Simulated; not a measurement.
# Mg2Ge (Fm-3m) under biaxial strain in the (001) plane

Aim: how do the optical modes of Mg2Ge (Fm-3m) shift and split under this strain?

Method: DFT PBEsol, scalar-relativistic, plane waves, PAW; PAW set soft_1.

The database entry behind the starting cell differs from later determinations by our own check (0.1 to 0.3 % short, probably kX units), so it need not match the best structure at ambient conditions.

## Step 1: The starting structure

Symmetry: Fm-3m, No. 225, cubic system. Conventional cell: a = 6.378 Å, b = 6.378 Å, c = 6.378 Å, α = 90.00°, β = 90.00°, γ = 90.00°. Mg has 4 Ge at 2.76 Å nearest. Nearest to Ge lie 8 Mg at 2.76 Å. Farther neighbours are not listed.

## Step 2: Bringing the structure to rest

Harmonic phonons are second derivatives at a point where the forces vanish, and they are wanted at zero stress, so atoms and cell are relaxed first.

input.yaml

```yaml
crystal:
  lattice:
    - [0.0, 3.189, 3.189]
    - [3.189, 0.0, 3.189]
    - [3.189, 3.189, 0.0]
  atoms:
    - { symbol: Mg, position: [0.25, 0.25, 0.25] }
    - { symbol: Mg, position: [0.75, 0.75, 0.75] }
    - { symbol: Ge, position: [0.0, 0.0, 0.0] }
kpoints:
  mp_grid: { grid: [10, 10, 10] }
hamiltonian:
  xc: pbesol
  pseudopotentials: { kind: paw, paw: { folder: soft_1 }, xc_functional: pbe }
scf:
  occupations: { method: gaussian, width: 0.01 }
output:
  forces: true
  stress: true
  eigenvalues: true
relax:
  adjacent_minimum: "off"
  f_tol: 0.005
  max_steps: 80
  cell: { stress_tol: 0.05 }
```

Command:

```sh
> dft run input.yaml --threads 4 --pin off --max-ram 10240MiB --backend cpu --events-out ev --progress --plain --runs-dir out
```

Numbers of over 12 decimals in the logs are rounded to 6 here.

The program printed:

```text
Engine: dft, x86_64-unknown-linux-gnu
Pseudopotentials: kind: paw
Pseudopotential: Mg, paw, valence charge 10, recommended cutoff 420 eV (normal), soft_1/Mg.paw
Pseudopotential: Ge, paw, valence charge 14, recommended cutoff 420 eV (normal), soft_1/Ge.paw
Functional definition: PBEsol
  exchange = pbesol_x
  correlation = pbesol_c
Crystal: 3 atoms, lattice volume = 64.862 Å³
Basis set: ecut = 420 eV, 1243 PW (Γ), exchange–correlation on 64×64×64 points (8 copies of the dense FFT grid, shifted against one another)
Bands: 21, of which v1, the nominal top of the filled ones, is band 17 counted from 1 (16 counted from 0)
Symmetry: 48 space group operations
Space group: Fm-3m (ITA 225), of the structure as read, at distance tolerance 4.0e-5 Å
k-points: 47 of 1000
Non-local potential: Mg, projectors of the file, l = 0: 3, l = 1: 2, l = 2: 1
Non-local potential: Ge, projectors of the file, l = 0: 2, l = 1: 2, l = 2: 3, l = 3: 1
PAW form: soft (Blöchl's): semilocal exchange-correlation on the pseudo side does not see the compensation charge
PAW frozen core: Mg, regenerated for the run's functional, and the local potential with it (the file was generated under x = pbe(κ = 0.804, μ = 0.219515), c = pbe(β = 0.066725))
PAW frozen core: Ge, regenerated for the run's functional, and the local potential with it (the file was generated under x = pbe(κ = 0.804, μ = 0.219515), c = pbe(β = 0.066725))
PAW one-centre angular grid: Mg, 110 points (default); XC on 64 Gauss nodes
PAW one-centre angular grid: Ge, 590 points (default); XC on 64 Gauss nodes
Initial density: superposition of atomic densities (chi_scale 0.1, normalization cell, long waves kept (reshape's long-wave potential 0.00 eV rms))
Initial wavefunctions: pseudopotential atomic-orbital guess
Functional: x = pbesol(κ = 0.804, μ = 0.123457), c = pbesol(β = 0.046)
SCF iter   1: F=—  HF=-8078.546802 eV  |F-HF|=—  |Δ(HF+E_count)|=         —  Δρ=3.25e-2  dr2=5.53e-1  ethr=3.10e-3  ⟨swp⟩=6.1  Hψ=4444  notcnv=0
preconditioner: auto → none  [insulator: Δε(μ)=0.253 eV  Ē_g=7.514 eV  σ=0.010 eV  W_gap=1.00  n_scr=14 (ndim 8)  ℏωp=13.0 eV  f_vac=0.000  D(μ)=0.00/eV (n_scr^D=0)  ε∞_Penn≈4.0]
SCF iter   2: F=—  HF=-8078.452304 eV  |F-HF|=—  |Δ(HF+E_count)|=   9.45e-2  Δρ=1.32e-2  dr2=8.56e-2  ethr=1.63e-3  ⟨swp⟩=2.0  Hψ=1973  notcnv=0
SCF iter   3: F=—  HF=-8078.463225 eV  |F-HF|=—  |Δ(HF+E_count)|=   1.09e-2  Δρ=3.07e-3  dr2=5.22e-3  ethr=2.52e-4  ⟨swp⟩=2.0  Hψ=1598  notcnv=0
SCF iter   4: F=—  HF=-8078.462073 eV  |F-HF|=—  |Δ(HF+E_count)|=   1.15e-3  Δρ=1.35e-3  dr2=4.76e-4  ethr=1.54e-5  ⟨swp⟩=2.5  Hψ=1646  notcnv=0
SCF iter   5: F=—  HF=-8078.462397 eV  |F-HF|=—  |Δ(HF+E_count)|=   3.23e-4  Δρ=2.65e-4  dr2=4.35e-5  ethr=1.40e-6  ⟨swp⟩=2.0  Hψ=1595  notcnv=0
SCF iter   6: F=—  HF=-8078.462376 eV  |F-HF|=—  |Δ(HF+E_count)|=   2.08e-5  Δρ=1.23e-5  dr2=3.54e-8  ethr=2.94e-10  ⟨swp⟩=5.1  Hψ=5409  notcnv=0
SCF iter   7: F=-8078.462376 eV  HF=-8078.462376 eV  |F-HF|=1.09e-9  |Δ(HF+E_count)|=   5.81e-8  Δρ=2.29e-6  dr2=1.37e-9  ethr=1.04e-10  ⟨swp⟩=4.3  Hψ=3311  notcnv=0
SCF 1 converged in 7 iterations: F = -8078.462376 eV  dr2 = 1.37e-9
  greatest PAW one-centre occupation: 1.000 electrons in one spin orbital (limit 2), on the Mg atom at site 1 (counted from 0), in its partial waves of l = 0
relax step   1: F+E_penalty+E_count = -8078.46237582 eV  Δ(F+E_penalty+E_count) = +0.000e0 eV  max|allowed force component| = 2.467e-17 eV/Å  Δτ_max = 0.0000 Å  P = -0.345 GPa  Ω = 64.862 Å³  (7 SCF iters, dr2 threshold 1.00e-7 eV, accepted)
Crystal: 3 atoms, lattice volume = 64.343 Å³
Initial density: handed on by an earlier stage of this run
Initial wavefunctions: those handed on with the density
iter 1 solved again at ethr=1.58e-7 eV; its pass at ethr=3.10e-3 eV (dr2=5.36e-5 eV) is discarded
SCF iter   1: F=—  HF=-8078.462867 eV  |F-HF|=—  |Δ(HF+E_count)|=         —  Δρ=2.40e-4  dr2=5.01e-5  ethr=1.58e-7  ⟨swp⟩=2.5  Hψ=5362  notcnv=0
preconditioner: auto → none  [insulator: Δε(μ)=0.083 eV  Ē_g=7.441 eV  σ=0.010 eV  W_gap=1.00  n_scr=14 (ndim 8)  ℏωp=13.1 eV  f_vac=0.021  D(μ)=0.00/eV (n_scr^D=0)  ε∞_Penn≈4.1]
SCF iter   2: F=—  HF=-8078.462852 eV  |F-HF|=—  |Δ(HF+E_count)|=   1.45e-5  Δρ=1.12e-4  dr2=8.45e-6  ethr=1.47e-7  ⟨swp⟩=1.0  Hψ=987  notcnv=0
SCF iter   3: F=-8078.462851 eV  HF=-8078.462851 eV  |F-HF|=5.23e-8  |Δ(HF+E_count)|=   1.26e-6  Δρ=1.53e-5  dr2=1.30e-7  ethr=8.75e-10  ⟨swp⟩=4.0  Hψ=4038  notcnv=0
SCF 2 converged in 3 iterations: F = -8078.462851 eV  dr2 = 1.30e-7
relax step   2: F+E_penalty+E_count = -8078.46285069 eV  Δ(F+E_penalty+E_count) = -4.749e-4 eV  max|allowed force component| = 4.934e-17 eV/Å  Δτ_max = 0.0000 Å  P = +0.073 GPa  Ω = 64.343 Å³  energy of the carried Pulay correction = +2.944e-5 eV  (3 SCF iters, dr2 threshold 2.98e-7 eV, accepted)
Crystal: 3 atoms, lattice volume = 64.433 Å³
iter 1 solved again at ethr=2.79e-9 eV; its pass at ethr=3.10e-3 eV (dr2=9.48e-7 eV) is discarded
SCF iter   1: F=—  HF=-8078.462870 eV  |F-HF|=—  |Δ(HF+E_count)|=         —  Δρ=2.95e-5  dr2=8.17e-7  ethr=2.79e-9  ⟨swp⟩=3.0  Hψ=5416  notcnv=0
preconditioner: auto → none  [insulator: Δε(μ)=0.082 eV  Ē_g=7.434 eV  σ=0.010 eV  W_gap=1.00  n_scr=14 (ndim 8)  ℏωp=13.1 eV  f_vac=0.023  D(μ)=0.00/eV (n_scr^D=0)  ε∞_Penn≈4.1]
SCF iter   2: F=—  HF=-8078.462866 eV  |F-HF|=—  |Δ(HF+E_count)|=   4.27e-6  Δρ=1.38e-5  dr2=1.43e-7  ethr=2.40e-9  ⟨swp⟩=2.1  Hψ=1542  notcnv=0
SCF iter   3: F=-8078.462866 eV  HF=-8078.462866 eV  |F-HF|=1.01e-8  |Δ(HF+E_count)|=   3.75e-8  Δρ=2.98e-6  dr2=8.24e-9  ethr=3.93e-11  ⟨swp⟩=3.0  Hψ=3818  notcnv=0
SCF 3 converged in 3 iterations: F = -8078.462866 eV  dr2 = 8.24e-9
relax step   3: F+E_penalty+E_count = -8078.46286594 eV  Δ(F+E_penalty+E_count) = -1.525e-5 eV  max|allowed force component| = 5.821e-17 eV/Å  Δτ_max = 0.0000 Å  P = -0.001 GPa  Ω = 64.433 Å³  energy of the carried Pulay correction = +2.431e-5 eV  (3 SCF iters, dr2 threshold 1.33e-8 eV, accepted)
Initial wavefunctions: pseudopotential atomic-orbital guess (no wavefunctions were taken with the density)
iter 1 solved again at ethr=4.00e-8 eV; its pass at ethr=3.10e-3 eV (dr2=1.36e-5 eV) is discarded
SCF iter   1: F=—  HF=-8078.462846 eV  |F-HF|=—  |Δ(HF+E_count)|=         —  Δρ=3.92e-6  dr2=9.12e-9  ethr=4.00e-8  ⟨swp⟩=4.0  Hψ=7381  notcnv=0
SCF iter   2: F=—  HF=-8078.462842 eV  |F-HF|=—  |Δ(HF+E_count)|=   3.63e-6  Δρ=1.76e-6  dr2=6.05e-10  ethr=2.68e-11  ⟨swp⟩=2.8  Hψ=1955  notcnv=0
SCF iter   3: F=—  HF=-8078.462842 eV  |F-HF|=—  |Δ(HF+E_count)|=  3.71e-10  Δρ=8.53e-7  dr2=1.89e-10  ethr=1.78e-12  ⟨swp⟩=2.0  Hψ=1410  notcnv=0
SCF iter   4: F=-8078.462842 eV  HF=-8078.462842 eV  |F-HF|=1.82e-12  |Δ(HF+E_count)|=  6.64e-11  Δρ=7.58e-8  dr2=1.75e-12  ethr=1.00e-12  ⟨swp⟩=4.4  Hψ=4599  notcnv=0
SCF 4 converged in 4 iterations: F = -8078.462842 eV  dr2 = 1.75e-12
relax step   4: F+E_penalty+E_count = -8078.46284204 eV  Δ(F+E_penalty+E_count) = +2.390e-5 eV  max|allowed force component| = 8.327e-17 eV/Å  Δτ_max = 0.0000 Å  P = -0.000 GPa  Ω = 64.433 Å³  stress off target by 4.67e-4 GPa  SCF on the basis re-selected at this cell (its energy is not comparable with the rows above)  (4 SCF iters)
basis re-selected at this cell: Δ(F+E_penalty+E_count) = +2.390e-5 eV, ΔP = +0.000 GPa vs the last step (what re-selecting the basis moved, of the pressure what is left beyond the Pulay correction that the steps carried, after the strain that the cell walked since its last selection, with what the two solves' SCF thresholds leave and, on support functions, any second-order correction that the steps lacked; it is no m [...]
SCF converged after 4 iterations
Free energy (F): -8078.462842 eV
Harris-Foulkes:  -8078.462842 eV  (|F-HF|=1.82e-12)
Internal energy: -8078.462842 eV  (E = F + TS)
E sigma→0 (E₀):  -8078.462842 eV
Fermi energy:    6.899770 eV
--- Per-component energies (eV) ---
  E_band       = -849.864906
  E_kinetic    = 233.668528
  E_local      = -5694.027553  (includes V_loc(G=0)·N_el)
  E_nonlocal   = 610.539239
  E_hartree    = 2255.360298
  E_xc         = -124.032826
  E_vxc        = -133.843157  (∫ρ·V_xc dr)
  E_paw        = -2552.264597  (= ΣΔE_a)
  E_vpaw       = -376.922241  (= ΣTr[D̂ρ^β])
  E_aug_tail   = -0.000311  (compensation charges beyond the density's cutoff)
  E_ewald      = -2808.741282
  E_core_change = 1.035662  (= ΣΔE_core)
  E_smearing   = -0.000000  (= −TS)
  E_closure    = -0.000000  (closes the sum)
  Σ components = -8078.462842   (vs F -8078.462842, Δ=0.00e0)
--- Forces (eV/Å), atoms counted from 1 ---
  atom   1  Mg     0.00000000     0.00000000     0.00000000
  atom   2  Mg    -0.00000000    -0.00000000    -0.00000000
  atom   3  Ge    -0.00000000     0.00000000     0.00000000
  max |Σ_I F_I| component: 4.63e-18 eV/Å
--- Stress (GPa, compression-positive) ---
       -0.000467      -0.000000       0.000000
        0.000000      -0.000467       0.000000
       -0.000000      -0.000000      -0.000467
  P = ⅓ Tr σ = -0.0005 GPa (-0.005 kbar)
--- Band table (eV; the first three rows and the last of 47) ---
  k-point 0: bands = [... 13 lower, -2.9321, 6.8588, 6.8588, 6.8588, 7.8929, 9.6981, 9.6981, 9.6981]
  k-point 1: bands = [... 13 lower, -2.8477, 5.8488, 6.7528, 6.7528, 8.4576, 9.8901, 9.8901, 9.9630]
  k-point 2: bands = [... 13 lower, -2.6046, 4.4810, 6.5279, 6.5279, 8.4161, 10.1599, 10.1599, 11.0466]
  k-point 46: bands = [... 13 lower, -1.1893, 2.8693, 3.5301, 4.1744, 9.0587, 9.7535, 11.2064, 11.6581]
--- Relaxed structure (3 steps of the walk, 3 accepted, 1 SCFs on fresh bases) ---
  F+E_penalty+E_count = -8078.46284204 eV   max|allowed force component| = 8.327e-17 eV/Å   (the final SCF, on the basis selected at the relaxed cell)
  cell:  # Å, volume = 64.4332 Å³
    - [0, 3.181948, 3.181948]
    - [3.181948, 0, 3.181948]
    - [3.181948, 3.181948, 0]
  atoms:
    - { symbol: Mg, position: [0.25, 0.25, 0.25] }
    - { symbol: Mg, position: [0.75, 0.75, 0.75] }
    - { symbol: Ge, position: [0, 0, 0] }
```

It took 2.3 s on 4 threads of AMD EPYC 9R14 (Zen 4), shared host; peak memory 0.5 GiB; 7.7 s of CPU time.

The steps of the relaxation:

| step | energy less that of the first step (eV) | largest force component (eV/Å) | pressure (GPa) | volume (Å³) |
| --- | --- | --- | --- | --- |
| 1 | 0.0000 | 0.0000 | -0.34 | 64.86 |
| 2 | -0.0005 | 0.0000 | 0.07 | 64.34 |
| 3 | -0.0005 | 0.0000 | 0.00 | 64.43 |
| 4* | -0.0005 | 0.0000 | 0.00 | 64.43 |

Relaxation steps marked * repeat the geometry before them on a plane-wave basis chosen anew for their cell, so energy and pressure can jump there.

Forces are held to the 48 operations that the run works with; a distortion that breaks them can't arise in this run.

| conventional cell, symmetrised | before | after | change |
| --- | --- | --- | --- |
| a (Å) | 6.378 | 6.364 | -0.2 % |
| b (Å) | 6.378 | 6.364 | -0.2 % |
| c (Å) | 6.378 | 6.364 | -0.2 % |
| volume (Å³/atom) | 21.62 | 21.48 | -0.7 % |

The relaxed structure:

```
Mg Ge
1.0
     0.00000    3.18195    3.18195
     3.18195    0.00000    3.18195
     3.18195    3.18195    0.00000
Mg Ge
2 1
Direct
  0.25000 0.25000 0.25000
  0.75000 0.75000 0.75000
  0.00000 0.00000 0.00000
```

Numbers from this step:

```yaml
pressure: -4.67e-4 GPa
gap_on_the_k_mesh: 0.08199 eV
volume_per_atom: 21.48 Å³
```

In this step the volume went from 21.62 to 21.48 Å³/atom.

## Step 3: Tight relaxation

Phonons need small forces and stress, so the relaxation is finished with tight tolerances on 12×12×12 k points.

input.yaml, the sections that differ from step 2:

```yaml
crystal:
  lattice:
    - [0.0, 3.1819484353, 3.1819484353]
    - [3.1819484353, 0.0, 3.1819484353]
    - [3.1819484353, 3.1819484353, 0.0]
  atoms:
    - { symbol: Mg, position: [0.25, 0.25, 0.25] }
    - { symbol: Mg, position: [0.75, 0.75, 0.75] }
    - { symbol: Ge, position: [0.0, 0.0, 0.0] }
kpoints:
  mp_grid: { grid: [12, 12, 12] }
relax:
  adjacent_minimum: "off"
  f_tol: 0.001
  max_steps: 60
  cell: { stress_tol: 0.01 }
# hamiltonian, scf, output: as in step 2
```

The program printed:

```text
[...]
Crystal: 3 atoms, lattice volume = 64.433 Å³
Basis set: ecut = 420 eV, 1243 PW (Γ), exchange–correlation on 64×64×64 points (8 copies of the dense FFT grid, shifted against one another)
Bands: 21, of which v1, the nominal top of the filled ones, is band 17 counted from 1 (16 counted from 0)
Symmetry: 48 space group operations
[...]
k-points: 72 of 1728
[...]
--- Relaxed structure (1 steps of the walk, 1 accepted, 1 SCFs on fresh bases) ---
[...]
cell:  # Å, volume = 64.4332 Å³
    - [0.0, 3.1819484353, 3.1819484353]
    - [3.1819484353, 0.0, 3.1819484353]
    - [3.1819484353, 3.1819484353, 0.0]
  atoms:
    - { symbol: Mg, position: [0.25, 0.25, 0.25] }
    - { symbol: Mg, position: [0.750000, 0.750000, 0.750000] }
    - { symbol: Ge, position: [0.0, 0.0, 0.0] }
[key lines of the parts left out:]
SCF converged after 5 iterations
Free energy (F): -8078.463689 eV
Fermi energy:    6.899448 eV
P = ⅓ Tr σ = 0.0051 GPa (0.051 kbar)
```

Run time: 2 s. Hardware: 4 threads; peak memory 0.52 GiB; 6.7 s of CPU time.

Little changed from the start: no atom moved by 0.005 Å and no cell edge by 0.1 %.

Numbers from this step:

```yaml
pressure: 0.005096 GPa
gap_on_the_k_mesh: 0.08256 eV
```

The forces vanish by symmetry and the pressure is 0.005 GPa, within the tolerances set. The cell now holds 21.48 Å³/atom.

## Step 4: Zone-centre response at rest

The force constants come from the linear response of the density to a displacement.

The modes at rest are the reference of the series.

input.yaml, as its differences from that of step 3:

```diff
@@ -17,9 +17,4 @@
 output:
-  forces: true
-  stress: true
   eigenvalues: true
-relax:
-  adjacent_minimum: "off"
-  f_tol: 0.001
-  max_steps: 60
-  cell: { stress_tol: 0.01 }
+phonons:
+  method: dfpt
```

The program printed:

```text
zone centre: on kpoints.mp_grid the ground state, and the responses unless they are solved on pairs of k-points, stand on 163 of the mesh's 1728 k-points, reduced under 8 symmetry operations, with k and −k counted as one. Each operation leaves every solved displacement unchanged or reverses it
[...]
Crystal: 3 atoms, lattice volume = 64.433 Å³
Basis set: ecut = 420 eV, 1243 PW (Γ), exchange–correlation on 64×64×64 points (8 copies of the dense FFT grid, shifted against one another)
Bands: 21, of which v1, the nominal top of the filled ones, is band 17 counted from 1 (16 counted from 0)
Symmetry: 48 space group operations
k-points: 163 of 1728 (irreducible under 8 space group operations, time reversal used)
[...]
SCF iter   1: F=—  HF=-8078.548812 eV  |F-HF|=—  |Δ(HF+E_count)|=         —  Δρ=3.26e-2  dr2=5.54e-1  ethr=3.10e-3  ⟨swp⟩=6.1  Hψ=15457  notcnv=0
[...]
SCF iter   9: F=-8078.463689 eV  HF=-8078.463689 eV  |F-HF|=0.00e0  |Δ(HF+E_count)|=  9.09e-12  Δρ=2.18e-8  dr2=1.07e-13  ethr=1.00e-12  ⟨swp⟩=5.2  Hψ=13894  notcnv=0
the search or the solves at the SCF's close seem to have found levels that the self-consistency loop had missed (the run counts 2). By its estimate they hold under 1e-12 electrons; where the run keeps them, the occupations were computed again with them
SCF 1 converged in 9 iterations: F = -8078.463689 eV  dr2 = 1.07e-13
[...]
DFPT response loops at Γ: preconditioner auto → Resta (q_TF=auto, 2.453 Å⁻¹)  ε∞=27.0 (no band partly filled); β = 1.00, the filter's whole step (`scf.mixing.beta` (0.50) is not read by the response loops at its default; to damp them type it under 1.00, their step now; it binds the ground state too); Broyden in place of MSR1
SCF converged after 9 iterations
Free energy (F): -8078.463689 eV
[...]
Internal energy: -8078.463689 eV  (E = F + TS)
E sigma→0 (E₀):  -8078.463689 eV
Fermi energy:    6.899448 eV
[...]
--- Band table (eV; the first three rows and the last of 163) ---
  k-point 0: bands = [... 13 lower, -2.9327, 6.8582, 6.8582, 6.8582, 7.8925, 9.6980, 9.6980, 9.6980]
  k-point 1: bands = [... 13 lower, -2.8739, 6.0739, 6.7823, 6.7823, 8.3838, 9.8366, 9.8366, 9.8598]
  k-point 2: bands = [... 13 lower, -2.7023, 4.9296, 6.6061, 6.6061, 8.4873, 10.1046, 10.1046, 10.6333]
  k-point 162: bands = [... 13 lower, -1.1870, 3.1719, 3.1719, 4.1244, 9.5963, 10.5904, 10.6732, 10.6732]
--- Phonons (Γ-DFPT): 2 representative perturbations + reference, on 163 of 1728 k-points (Σ response iterations 6) ---
  k mesh reduced under 8 symmetry operations, with k and −k counted as one. Each operation leaves every solved displacement unchanged or reverses it
  ASR residual: 2.295e-5 → 0.000e0 eV/Å²; symmetrization residual: 4.902e-7 eV/Å²
  ASR residual per site (eV/Å²): 2.30e-5 2.30e-5 7.10e-7
  Γ frequencies (cm⁻¹): 0.00 0.00 0.00 215.80 215.80 215.80 255.43 255.43 255.43
  non-analytic LO–TO correction: not included (Born effective charges unavailable; polar crystals: no LO–TO splitting at Γ)
```

Elapsed: 9.7 s, on 4 threads; peak memory 0.97 GiB.

This step gave:

| Property | Result |
| --- | --- |
| sum-rule residual before enforcement | 2.30e-5 eV/Å² |
| point group | m-3m |
| highest optical mode at the zone centre (no LO-TO term) | 255.4 cm⁻¹ |
| lowest optical zone-centre mode | 215.8 cm⁻¹ |

Without the LO-TO term. Patterns of degenerate modes are one choice out of their space. The modes at Γ (shares of kinetic energy by element, %):

| mode | frequency (cm⁻¹) | symmetry | Mg % | Ge % |
| --- | --- | --- | --- | --- |
| 1 | 0.0 | acoustic | 40 | 60 |
| 2 | 0.0 | acoustic | 40 | 60 |
| 3 | 0.0 | acoustic | 40 | 60 |
| 4 | 215.8 | T1u | 60 | 40 |
| 5 | 215.8 | T1u | 60 | 40 |
| 6 | 215.8 | T1u | 60 | 40 |
| 7 | 255.4 | T2g | 100 | 0 |
| 8 | 255.4 | T2g | 100 | 0 |
| 9 | 255.4 | T2g | 100 | 0 |

Displacements in mode 6 (215.8 cm⁻¹), the largest set to 1:
```
Mg1  0.00 -1.00 -0.23
Mg2  0.00 -1.00 -0.23
Ge3  0.00  0.67  0.15
```

Displacements in mode 9 (255.4 cm⁻¹), the largest set to 1:
```
Mg1 -0.33 -0.65  1.00
Mg2  0.33  0.65 -1.00
Ge3  0.00  0.00  0.00
```

Before it was imposed, the acoustic sum rule was missed by 2.3e-5 eV/Å². Small misses are needed for a sound result but don't prove that mesh and cutoff are converged. The lowest optical mode is real, 216 cm⁻¹.

(Continued in part 2 of 2.)

[Logs are printed without paths, hosts, clocks, repeated set-up lines and the standing remarks that a program may print on its own settings, such as how far it seeks lower states.]

[Hosts, paths, dates, database ids (printed as entryN), source tags and the programs' standing remarks are cut or masked in the printed files.]
